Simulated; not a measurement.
# Collinear magnetic orders of Gd2BiO2

Wanted: the moments of Gd2BiO2 and the energy of each order that was tried.

Main program and level: unnamed code; PBE; plane-wave spin-polarised DFT, collinear, default PAW files, self-consistent single point.

Most raw output is cut from this account.

**1. The structure**

Symmetry: I4/mmm, No. 139, tetragonal system. Conventional cell: a = 3.912 Å, b = 3.912 Å, c = 13.630 Å, α = 90.00°, β = 90.00°, γ = 90.00°. Nearest to Gd lie 4 O at 2.26 Å. Nearest to Bi lie 8 Gd at 3.58 Å. Nearest to O lie 4 Gd at 2.26 Å. Farther neighbours and most contacts between anions are not listed.

**2. Order 1, typed as ferro ++**

The density is converged from the given moments; the state reached depends on that start.

All moments start parallel, the simplest order.

input.yaml reads:

```yaml
crystal:
  lattice:
    - [-1.95599604, 1.95599604, 6.81515531]
    - [1.95599604, -1.95599604, 6.81515531]
    - [1.95599604, 1.95599604, -6.81515531]
  atoms:
    - { symbol: Gd, position: [0.66636983, 0.66636983, 0.0], spin: 7.0 }
    - { symbol: Gd, position: [0.33363017, 0.33363017, 0.0], spin: 7.0 }
    - { symbol: Bi, position: [0.0, 0.0, 0.0] }
    - { symbol: O, position: [0.75, 0.25, 0.5] }
    - { symbol: O, position: [0.25, 0.75, 0.5] }
magnetization:
  spin_polarized: true
kpoints:
  mp_grid: { grid: [10, 10, 10] }
hamiltonian:
  xc: pbe
scf:
  occupations: { method: fermi_dirac, width: 0.1 }
  lower_state_search: "off"
checkpoint:
  write: ground.run
  compress: false
  write_wavefunctions: false
  write_every: 100000
```

Command:

```
dft run input.yaml --threads 4 --pin off --max-ram 8192MiB --backend cpu --events-out ev --progress --plain --runs-dir out
```

Run time: 37 s. Hardware: 4 threads of Arm Neoverse V1, shared host; peak memory 0.88 GiB.

Site moment by atom:

```tsv
atom	site moment (μB)
Gd1	6.76
Gd2	6.76
Bi3	-0.02
O4	0.01
O5	0.01
```

The run ends ferromagnetic, with moments up to 6.76 μB.

**3. Start 2: antiferro +−**

Now an order with opposed moments, at the same cutoff and smearing.

Edit input.yaml of step 2 so:

```diff
@@ -7,3 +7,3 @@
     - { symbol: Gd, position: [0.66636983, 0.66636983, 0.0], spin: 7.0 }
-    - { symbol: Gd, position: [0.33363017, 0.33363017, 0.0], spin: 7.0 }
+    - { symbol: Gd, position: [0.33363017, 0.33363017, 0.0], spin: -7.0 }
     - { symbol: Bi, position: [0.0, 0.0, 0.0] }
```

Elapsed: 59 s, on 4 threads; peak memory 0.93 GiB; 3.9 min of CPU time.

Site moment by atom:

```tsv
atom	site moment (μB)
Gd1	6.76
Gd2	-6.76
Bi3	0.00
O4	0.00
O5	0.00
```

The run ends antiferromagnetic, with moments up to 6.76 μB, 3.28 meV an atom below the first run in free energy.

**4. Order 3, typed as antiferro q=(0,0,1/2) +−+−**

Wavevectors q are in fractions of the reciprocal vectors of the first cell as typed.

The cell is doubled to 10 atoms to hold this order.

input.yaml, the sections that differ from step 3:

```yaml
crystal:
  lattice:
    - [-1.95599604, 1.95599604, 6.81515531]
    - [1.95599604, -1.95599604, 6.81515531]
    - [3.91199208, 3.91199208, -13.63031062]
  atoms:
    - { symbol: Gd, position: [0.66636983, 0.66636983, 0.0], spin: 7.0 }
    - { symbol: Gd, position: [0.66636983, 0.66636983, 0.5], spin: -7.0 }
    - { symbol: Gd, position: [0.33363017, 0.33363017, 0.0], spin: 7.0 }
    - { symbol: Gd, position: [0.33363017, 0.33363017, 0.5], spin: -7.0 }
    - { symbol: Bi, position: [0.0, 0.0, 0.0] }
    - { symbol: Bi, position: [0.0, 0.0, 0.5] }
    - { symbol: O, position: [0.75, 0.25, 0.25] }
    - { symbol: O, position: [0.75, 0.25, 0.75] }
    - { symbol: O, position: [0.25, 0.75, 0.25] }
    - { symbol: O, position: [0.25, 0.75, 0.75] }
kpoints:
  mp_grid: { grid: [10, 10, 5] }
# magnetization, hamiltonian, scf, checkpoint: as in step 3
```

Wall time 60 s (4 threads); peak memory 2.2 GiB; 3.8 min of CPU time.

Site moment by atom:

```tsv
atom	site moment (μB)
Gd1	6.76
Gd2	-6.76
Gd3	6.76
Gd4	-6.76
Bi5	0.00
Bi6	0.00
O7	0.00
O8	0.00
O9	0.00
O10	0.00
```

The run ends antiferromagnetic, with moments up to 6.76 μB, 3.18 meV an atom below the first run in free energy.

**5. Start 4: antiferro q=(0,1/2,0) +−+−**

The cell is doubled to 10 atoms to hold this order.

This run holds the same structure in another cell (b 7.355 → 14.710 Å, c 14.710 → 7.355 Å).

input.yaml, the sections that differ from step 4:

```yaml
crystal:
  lattice:
    - [-1.95599604, 1.95599604, 6.81515531]
    - [3.91199208, -3.91199208, 13.63031062]
    - [1.95599604, 1.95599604, -6.81515531]
  atoms:
    - { symbol: Gd, position: [0.66636983, 0.333184915, 0.0], spin: 7.0 }
    - { symbol: Gd, position: [0.66636983, 0.833184915, 0.0], spin: -7.0 }
    - { symbol: Gd, position: [0.33363017, 0.166815085, 0.0], spin: 7.0 }
    - { symbol: Gd, position: [0.33363017, 0.666815085, 0.0], spin: -7.0 }
    - { symbol: Bi, position: [0.0, 0.0, 0.0] }
    - { symbol: Bi, position: [0.0, 0.5, 0.0] }
    - { symbol: O, position: [0.75, 0.125, 0.5] }
    - { symbol: O, position: [0.75, 0.625, 0.5] }
    - { symbol: O, position: [0.25, 0.375, 0.5] }
    - { symbol: O, position: [0.25, 0.875, 0.5] }
kpoints:
  mp_grid: { grid: [10, 5, 10] }
# magnetization, hamiltonian, scf, checkpoint: as in step 4
```

It took 97 s on 4 threads; peak memory 2.9 GiB; 6.2 min of CPU time.

The run ends antiferromagnetic, with moments up to 6.76 μB, 2.47 meV an atom below the first run in free energy.

**6. The states side by side**

Lowest of the starts tried; no proof of the ground state. Ranking, by row:

```tsv
typed order	final state	order kept	energy over the lowest (meV an atom)	energy (meV a magnetic atom)	largest moment (μB)	net moment (μB a cell)	atoms
antiferro +-	antiferromagnetic	yes	0	0	6.76	0	5
antiferro q=(0,0,1/2) +-+-	antiferromagnetic	yes	0.099	0.248	6.757	0	10
antiferro q=(0,1/2,0) +-+-	antiferromagnetic	yes	0.809	2.022	6.76	0	10
ferro ++	ferromagnetic	yes	3.283	8.208	6.762	13.96	5
```

**7. Against a Heisenberg model**

Couplings from a run on the lowest state (constrained moments), the nearest shells, then any above a tenth of the largest J:

```tsv
pair	distance (Å)	mean J (meV)	range within the shell (meV)
Gd–Gd	3.58	-1.14	0
Gd–Gd	3.91	-0.597	0
Gd–Gd	4.54	-0.214	0
Gd–Gd	5.53	0.0240	0
Gd–Gd	5.99	0.155	0
Gd–Gd	6.59	0.00255	0
Gd–Gd	7.15	-0.00754	0
Gd–Gd	7.36	0.0027	0
```

With E = −Σ J e·e over ordered pairs, summed pair by pair out to 11.96 Å, the orders cost (meV a magnetic atom):

```tsv
typed order	self-consistent	from the couplings
antiferro +-	0.0	0.0
antiferro q=(0,0,1/2) +-+-	0.2	0.5
antiferro q=(0,1/2,0) +-+-	2.0	2.3
ferro ++	8.2	8.3
```

**8. Summary of results**

- lowest state found: antiferromagnetic (typed antiferro +−)
- largest site moment in that state: 6.76 μB
- net moment a cell in that state: 0 μB
- next state: antiferromagnetic, 0.248 meV a magnetic atom higher

**Reading.** Of the runs that finished, the antiferromagnetic state from the start «antiferro +−» lies lowest, with moments up to 6.76 μB, 0.25 meV a magnetic atom below the next, another antiferromagnetic state. The two lowest states lie so close that the mesh, the functional or spin–orbit coupling could swap them. The moments on Gd change by no more than 1 % between the orders, so they keep their size. A coupling run on the lowest state with moments reads a negative rotation (-3.1 meV a cell at q = (0.20, 0.20, 0.30) of its cell, a point of a coarse mesh), so another order, collinear or not, may lie lower; for orders in the ranking the self-consistent energies outweigh this reading. The couplings rank the orders as the self-consistent runs do; the largest miss is 0.259 meV, on an order at 0.248 meV.

What this leaves open: Only free energies at a smearing of 0.1 eV are compared; with states at the Fermi level the differences shift at zero width. Only 4 distinct collinear end states were compared; further patterns, canted and longer-period orders are not in the ranking. The cell is a computed entry of a database, at its computed volume; whether it is the phase that this substance takes at low temperature was not checked, so the results belong to this structure alone. The program's own search for lower states was off in the run that this rests on. Without a U the 4f levels lie too near the Fermi level, which distorts moments, couplings and any orbital moment. The 4f shell is half filled, so it carries no orbital moment to first order.

[Logs and program files are shortened in this print: banners, set-up blocks, solver, clock and traceback lines can be left out without a mark of their own.]

[Logs are printed without paths, hosts, clocks, repeated set-up lines and the standing remarks that a program may print on its own settings, such as how far it seeks lower states.]

[Hosts, paths, dates, database ids (printed as entryN), source tags and the programs' standing remarks are cut or masked in the printed files.]

[Where a cell is said to come from a database of computed structures, the database is the Materials Project.]
